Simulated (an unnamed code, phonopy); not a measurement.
# KF (Carobbiite, Fm-3m): thermal expansion from first principles, part 4 of 5

Aim: the lattice, expansion, heat capacity and bulk modulus of KF (Carobbiite) as it warms.

Measurements to reproduce:
- volume expansion coefficient 104.4 1e-6/K and heat capacity C_P per formula unit 49 J/mol/K near room temperature (given in “High-Throughput Prediction of Finite-Temperature Properties using the Quasi-Harmonic Approximation”, 2016, arXiv:1603.06924)
- volume expansion coefficient 95.1 1e-6/K near room temperature (given in “Descriptors for thermal expansion in solids”, 2017, arXiv:1701.03966)

unnamed code; DFT LDA, scalar-relativistic, plane waves, PAW.

So far, volume expansion coefficient at 300 K (× 1e-6/K): step 8 (quasi-harmonic fit by phonopy) 95.6. Also isothermal bulk modulus at 298 K (GPa): step 7 (phonons on strained cells, cutoff 550 eV, k-mesh 8×8×8) 36.6.

### 9. The quasi-harmonic study, cutoff 487.2 eV, k-mesh 12×12×12

The study relaxes the crystal at several strains, solves the phonons on some of them and minimises the free energy at each temperature (static energy, vibrations, the electrons in a metal, and PV under a set pressure); the q-mesh sets how far the force constants reach.

This step: DFT LDA, scalar-relativistic, plane waves, PAW (unnamed code).

File input.yaml:

```yaml
crystal:
  lattice:
    - [0.0, 2.5810700738, 2.5810700738]
    - [2.5810700738, 0.0, 2.5810700738]
    - [2.5810700738, 2.5810700738, 0.0]
  atoms:
    - { symbol: K, position: [0.0, 0.0, 0.0] }
    - { symbol: F, position: [0.5, 0.5, 0.5] }
kpoints:
  mp_grid: { grid: [12, 12, 12] }
hamiltonian:
  xc: lda
scf:
  occupations: { method: fixed }
output:
  eigenvalues: true
phonons:
  method: dfpt
  qmesh: [4, 4, 4]
  temperatures: { t_max: 800.0, t_step: 50 }
  thermal_expansion: {}
```

Started as:

```bash
> dft run input.yaml --threads 4 --pin off --max-ram 16384MiB --backend cpu --events-out ev --progress --plain --runs-dir out
```

Numbers of over 12 decimals in the logs are rounded to 6 here.

The program printed:

```text
[...]
Crystal: 2 atoms, lattice volume = 34.390 Å³
Basis set: ecut = 487.2 eV, 869 PW (Γ), exchange–correlation on 54×54×54 points (8 copies of the dense FFT grid, shifted against one another)
Bands: 12, of which v1, the nominal top of the filled ones, is band 8 counted from 1 (7 counted from 0)
Symmetry: 48 space group operations
[...]
k-points: 72 of 1728
[...]
SCF iter   1: F=—  HF=-2292.807427 eV  |F-HF|=—  |Δ(HF+E_count)|=         —  Δρ=1.60e-2  dr2=6.60e-2  ethr=1.77e-3  ⟨swp⟩=4.2  Hψ=4684  notcnv=0  defer=119
[...]
SCF iter   8: F=-2292.786285 eV  HF=-2292.786285 eV  |F-HF|=1.46e-11  |Δ(HF+E_count)|=  3.41e-10  Δρ=2.84e-7  dr2=1.72e-11  ethr=1.00e-12  ⟨swp⟩=5.0  Hψ=5224  notcnv=0
SCF 1 converged in 8 iterations: F = -2292.786285 eV  dr2 = 1.72e-11
[...]
relax step   1: F+E_penalty+E_count = -2292.78628458 eV  Δ(F+E_penalty+E_count) = +0.000e0 eV  max|allowed force component| = 1.164e-28 eV/Å  Δτ_max = 0.0000 Å  (8 SCF iters, accepted)
SCF converged after 8 iterations
Free energy (F): -2292.786285 eV
[...]
Internal energy: -2292.786285 eV  (E = F + TS)
E sigma→0 (E₀):  -2292.786285 eV
Fermi energy:    1.777894 eV
[...]
--- Stress (GPa, compression-positive) ---
        0.003657       0.000000       0.000000
       -0.000000       0.003657       0.000000
        0.000000       0.000000       0.003657
  P = ⅓ Tr σ = 0.0037 GPa (0.037 kbar)
--- Band table (eV; the first three rows and the last of 72) ---
  k-point 0: bands = [... 4 lower, -6.9725, 1.7779, 1.7779, 1.7779, 8.1458, 12.5743, 12.5743, 12.5743]
  k-point 1: bands = [... 4 lower, -6.9755, 1.6961, 1.7451, 1.7451, 8.3665, 12.4296, 12.6820, 12.6820]
  k-point 2: bands = [... 4 lower, -6.9837, 1.4898, 1.6567, 1.6567, 8.9675, 12.1386, 12.9840, 12.9840]
  k-point 71: bands = [... 4 lower, -7.0766, 1.2631, 1.6605, 1.6605, 11.5732, 11.5732, 13.4422, 15.7630]
── thermal expansion: 3 new cells, 3 in all ──
thermal expansion: relaxation of cell 2
thermal expansion: relaxation of cell 3
── thermal expansion: 2 new cells, 5 in all ──
thermal expansion: relaxation of cell 4
thermal expansion: lower-state search of cell 4
thermal expansion: phonons of cell 4
thermal expansion: relaxation of cell 5
thermal expansion: phonons of cell 5
── thermal expansion: 8 new cells, 13 in all ──
thermal expansion: relaxation of cell 6
thermal expansion: relaxation of cell 7
thermal expansion: relaxation of cell 8
thermal expansion: relaxation of cell 9
thermal expansion: relaxation of cell 10
thermal expansion: relaxation of cell 11
thermal expansion: relaxation of cell 12
thermal expansion: relaxation of cell 13
thermal expansion: phonons of cell 6
thermal expansion: phonons of cell 7
thermal expansion: phonons of cell 8
thermal expansion: phonons of cell 9
thermal expansion: phonons of cell 10
--- Relaxed structure (1 steps of the walk, 1 accepted, 0 SCFs on fresh bases) ---
  F+E_penalty+E_count = -2292.78628458 eV   max|allowed force component| = 1.164e-28 eV/Å
  atoms:
    - { symbol: K, position: [0.0, 0.0, 0.0] }
    - { symbol: F, position: [0.500000, 0.500000, 0.500000] }
--- Thermal expansion: 13 cells in 3 rounds, 0 GPa ---
  no lower state was reached at cell 4
  without vibrations: a 3.65030, b 3.65030, c 3.65030 Å, V 34.3929 Å³, B 43.71 GPa
  at 0 K: a 3.66480, b 3.66480, c 3.66480 Å, V 34.8044 Å³, B 41.90 GPa
  zero-point expansion: a +0.397, b +0.397, c +0.397, V +1.196 %
[...]
0.00    3.66480    3.66480    3.66480    34.8044 |    0.00    0.00    0.00    0.00 |   57.91 |     0.000     0.000 |    41.90    41.90
   100.00    3.66702    3.66702    3.66702    34.8679 |   16.60   16.60   16.60   49.81 |   78.09 |    30.680    30.466 |    41.07    41.35
   200.00    3.67542    3.67542    3.67542    35.1079 |   27.16   27.16   27.16   81.48 |   88.60 |    44.675    43.582 |    38.93    39.90
   298.15    3.68613    3.68613    3.68613    35.4159 |   31.85   31.85   31.85   95.55 |       - |    49.086    46.963 |    36.58    38.23
   350.00    3.69242    3.69242    3.69242    35.5975 |   33.89   33.89   33.89  101.68 |   98.89 |    50.510    47.773 |    35.27    37.30
   450.00    3.70569    3.70569    3.70569    35.9827 |   37.93   37.93   37.93  113.78 |  105.39 |    52.754    48.638 |    32.61    35.37
   550.00    3.72063    3.72063    3.72063    36.4197 |   42.74   42.74   42.74  128.21 |  112.53 |    54.970    49.080 |    29.70    33.27
   650.00    3.73771    3.73771    3.73771    36.9233 |   49.20   49.20   49.20  147.60 |  120.97 |    57.665    49.334 |    26.46    30.92
   750.00    3.75783    3.75783    3.75783    37.5230 |   58.99   58.99   58.99  176.97 |  131.67 |    61.542    49.494 |    22.70    28.22
   800.00    3.76959    3.76959    3.76959    37.8762 |   66.32   66.32   66.32  198.95 |  138.42 |    64.383    49.553 |    20.53    26.68
[...]
vibrations' free energy: its fit leaves 0.0002 meV an atom at the most
  the electrons' free energy at temperature is not in it: every band gap is over 0.83 eV
  free energies summed between the sampled wave vectors
[...]
the FFT grids of the static calculations differ: 27 × 27 × 27, 30 × 30 × 30
  band gaps on the cells' k-points are 5.670 to 6.542 eV
```

Wall time 24 min (4 threads of Arm Neoverse V2, shared host); peak memory 2.1 GiB.

Numbers from this step:

| Item | Value |
| --- | --- |
| pressure | 0.003657 GPa |
| volume expansion coefficient at 298 K | 95.55 1e-6/K |
| isothermal bulk modulus at 298 K | 36.58 GPa |
| principal linear expansion coefficients at 298 K | 31.85, 31.85, 31.85 1e-6/K |

Strained cells of the study; zero-point energy where phonons were solved; the pressures are stresses at a fixed cutoff and can carry an offset from the finite basis. Expansion cells, by row:

```
cell  |a| (Å)  |b| (Å)  |c| (Å)  V (Å³/atom)  E - E_lowest (meV/atom)  pressure, compression positive (GPa)  gap (eV)  zero-point energy (meV/atom)
   1     3.65     3.65     3.65        17.19                        0                                -0.007     6.368                             -
   2    3.679    3.679    3.679        17.61                    1.299                                -0.991     6.232                             -
   3    3.621    3.621    3.621        16.79                    1.384                                 1.102     6.508                             -
   4    3.651    3.651    3.651         17.2                        0                                -0.024     6.366                         33.04
   5    3.669    3.669    3.669        17.46                    0.538                                -0.653      6.28                         32.22
   6    3.677    3.677    3.677        17.57                    1.083                                 -0.91     6.244                         31.87
   7    3.703    3.703    3.703        17.95                    4.184                                -1.703     6.125                          30.7
   8     3.73     3.73     3.73        18.34                    9.173                                -2.412      6.01                         29.55
   9    3.756    3.756    3.756        18.74                    15.93                                -3.041     5.898                          28.4
  10    3.783    3.783    3.783        19.15                    24.33                                -3.599     5.789                         27.27
  11    3.614    3.614    3.614        16.69                    2.123                                 1.384     6.542                             -
  12    3.632    3.632    3.632        16.95                    0.513                                 0.654     6.453                             -
  13    3.814    3.814    3.814        19.61                    35.52                                -4.143      5.67                             -
```

Quasi-harmonic; a, b, c are the run's own cell vectors. Expansion, by row:

```csv
T (K),a (Å),b (Å),c (Å),alpha (deg),beta (deg),gamma (deg),cell volume (Å³/cell),alpha_a (1e-6/K),alpha_b (1e-6/K),alpha_c (1e-6/K),alpha_V (1e-6/K),C_P (J/mol-atom/K),C_V (J/mol-atom/K),S (J/mol-atom/K),B_T (GPa),B_S (GPa),Grueneisen,extrapolation,fit error (1e-6/K)
0,3.665,3.665,3.665,60,60,60,34.8,0,0,0,0,0,0,0,41.9,41.9,-,0,0
50,3.665,3.665,3.665,60,60,60,34.81,4.73,4.73,4.73,14.19,5.875,5.871,2.364,41.78,41.82,1.059,0,0.04
100,3.667,3.667,3.667,60,60,60,34.87,16.6,16.6,16.6,49.81,15.34,15.23,9.636,41.07,41.35,1.41,0,0.11
150,3.671,3.671,3.671,60,60,60,34.97,23.34,23.34,23.34,70.02,20.02,19.71,16.86,40.05,40.68,1.499,0,0.13
200,3.675,3.675,3.675,60,60,60,35.11,27.16,27.16,27.16,81.48,22.34,21.79,22.97,38.93,39.9,1.539,0,0.08
250,3.681,3.681,3.681,60,60,60,35.26,29.78,29.78,29.78,89.35,23.68,22.88,28.11,37.75,39.07,1.566,0,0.05
298.1,3.686,3.686,3.686,60,60,60,35.42,31.85,31.85,31.85,95.55,24.54,23.48,32.36,36.58,38.23,1.587,0,0.16
300,3.686,3.686,3.686,60,60,60,35.42,31.92,31.92,31.92,95.77,24.57,23.5,32.51,36.53,38.2,1.588,0,0.17
350,3.692,3.692,3.692,60,60,60,35.6,33.89,33.89,33.89,101.7,25.25,23.89,36.35,35.27,37.3,1.609,0,0.25
400,3.699,3.699,3.699,60,60,60,35.78,35.86,35.86,35.86,107.6,25.84,24.14,39.76,33.97,36.35,1.631,0,0.25
450,3.706,3.706,3.706,60,60,60,35.98,37.93,37.93,37.93,113.8,26.38,24.32,42.84,32.61,35.37,1.653,0,0.16
500,3.713,3.713,3.713,60,60,60,36.19,40.19,40.19,40.19,120.6,26.92,24.45,45.64,31.19,34.34,1.676,0,0.1
550,3.721,3.721,3.721,60,60,60,36.42,42.74,42.74,42.74,128.2,27.48,24.54,48.23,29.7,33.27,1.702,0,0.3
600,3.729,3.729,3.729,60,60,60,36.66,45.69,45.69,45.69,137.1,28.11,24.61,50.65,28.13,32.13,1.729,0,0.4
650,3.738,3.738,3.738,60,60,60,36.92,49.2,49.2,49.2,147.6,28.83,24.67,52.93,26.46,30.92,1.76,0,0.22
700,3.747,3.747,3.747,60,60,60,37.21,53.51,53.51,53.51,160.5,29.69,24.71,55.1,24.66,29.63,1.794,0,0.52
750,3.758,3.758,3.758,60,60,60,37.52,58.99,58.99,58.99,177,30.77,24.75,57.18,22.7,28.22,1.834,0,1.09
800,3.77,3.77,3.77,60,60,60,37.88,66.32,66.32,66.32,198.9,32.19,24.78,59.21,20.53,26.68,1.88,0,0.57
```

Table of expansion coefficient by temperature; values in 1e-6/K:

```
temperature (K)  volume  principal 1
              0       0            0
             50    14.2         4.73
            100    49.8         16.6
            150    70.0         23.3
            200    81.5         27.2
            250    89.3         29.8
            298    95.5         31.9
            300    95.8         31.9
            350     102         33.9
            400     108         35.9
            450     114         37.9
            500     121         40.2
            550     128         42.7
            600     137         45.7
            650     148         49.2
            700     161         53.5
            750     177         59.0
            800     199         66.3
```

Changing the k-mesh (8×8×8 → 12×12×12) and the cutoff (550 → 487.2 eV) takes the volume expansion at 298 K from 95.6 to 95.5 × 10⁻⁶/K and B_T from 36.6 to 36.6 GPa.

### 10. Quasi-harmonic fit by phonopy

This step: DFT LDA, scalar-relativistic, plane waves, PAW (phonopy 4.10.0).

Numbers from this step:

```
volume expansion coefficient at 300 K : 95.61 1e-6/K
```

The energy (each curve on its own zero) by volume; values in meV/atom:

```
volume (Å³/atom)  static  F at 0 K  F at 300 K  F at 800 K
          17.201       0      2.61        6.49        16.4
          17.461    0.54      2.32        5.13        12.2
          17.574    1.08      2.51        4.83        10.6
          17.955    4.18      4.45        5.08        6.52
          18.344    9.17      8.29         7.1        3.95
          18.741    15.9      13.9        10.7        2.76
          19.147    24.3      21.2        15.9        2.76
```

Phonopy-qha, vinet fit of F(V) at each temperature. Qha vinet, by row:

| T (K) | fitted volume (Å³/atom) | alpha_V (1e-6/K) | B_T (GPa) | C_P (J/mol-atom/K) | Grueneisen |
| --- | --- | --- | --- | --- | --- |
| 100 | 17.43 | 47.05 | 41.06 | 14.94 | 1.331 |
| 150 | 17.49 | 68.57 | 40.06 | 20.02 | 1.468 |
| 200 | 17.55 | 80.81 | 38.95 | 22.42 | 1.527 |
| 250 | 17.63 | 89.01 | 37.77 | 23.76 | 1.56 |
| 300 | 17.71 | 95.61 | 36.53 | 24.64 | 1.585 |
| 350 | 17.8 | 101.7 | 35.24 | 25.32 | 1.608 |
| 400 | 17.89 | 107.8 | 33.91 | 25.89 | 1.631 |
| 450 | 17.99 | 114.2 | 32.52 | 26.43 | 1.654 |
| 500 | 18.1 | 121.2 | 31.08 | 26.96 | 1.679 |
| 550 | 18.21 | 129 | 29.58 | 27.53 | 1.706 |
| 600 | 18.33 | 138.1 | 28.02 | 28.16 | 1.735 |
| 650 | 18.46 | 148.5 | 26.39 | 28.88 | 1.767 |
| 700 | 18.61 | 160.9 | 24.7 | 29.73 | 1.803 |
| 750 | 18.76 | 175.9 | 22.94 | 30.75 | 1.842 |

Table of volume expansion coefficient by temperature; values in 1e-6/K:

```csv
temperature (K),"phonopy-qha, Vinet",unnamed code's own study
100,47.0,49.8
150,68.6,70.0
200,80.8,81.5
250,89.0,89.3
300,95.6,95.8
350,102,102
400,108,108
450,114,114
500,121,121
550,129,128
600,138,137
650,149,148
700,161,161
750,176,177
```

The fit gives a volume expansion of 95.6 × 10⁻⁶/K at 300 K, against 95.5 at 298 K from the study itself, whose static fit uses more cells.

### 11. Phonons on strained cells, cutoff 487.2 eV

The study relaxes the crystal at several strains, solves the phonons on some of them and minimises the free energy at each temperature (static energy, vibrations, the electrons in a metal, and PV under a set pressure); the q-mesh sets how far the force constants reach.

This step: DFT LDA, scalar-relativistic, plane waves, PAW (unnamed code).

Edit input.yaml of step 9 so:

```diff
@@ -9,3 +9,3 @@
 kpoints:
-  mp_grid: { grid: [12, 12, 12] }
+  mp_grid: { grid: [8, 8, 8] }
 hamiltonian:
```

The program printed:

```text
[...]
Crystal: 2 atoms, lattice volume = 34.390 Å³
Basis set: ecut = 487.2 eV, 869 PW (Γ), exchange–correlation on 54×54×54 points (8 copies of the dense FFT grid, shifted against one another)
Bands: 12, of which v1, the nominal top of the filled ones, is band 8 counted from 1 (7 counted from 0)
Symmetry: 48 space group operations
[...]
vibrations' free energy: its fit leaves 0.0002 meV an atom at the most
  the electrons' free energy at temperature is not in it: every band gap is over 0.83 eV
  free energies summed between the sampled wave vectors
[...]
the FFT grids of the static calculations differ: 27 × 27 × 27, 30 × 30 × 30
  band gaps on the cells' k-points are 5.671 to 6.542 eV
[key lines of the parts left out:]
SCF converged after 8 iterations
Free energy (F): -2292.786284 eV
Fermi energy:    1.777896 eV
P = ⅓ Tr σ = 0.0036 GPa (0.036 kbar)
```

It took 7.9 min on 4 threads; peak memory 0.9 GiB.

(Part 4 of 5 ends here.)

[Logs are printed without paths, hosts, clocks, repeated set-up lines and the standing remarks that a program may print on its own settings, such as how far it seeks lower states.]

[Hosts, paths, dates, database ids (printed as entryN), source tags and the programs' standing remarks are cut or masked in the printed files.]

[A step with changed settings may run another functional than the one named; its input shows which.]
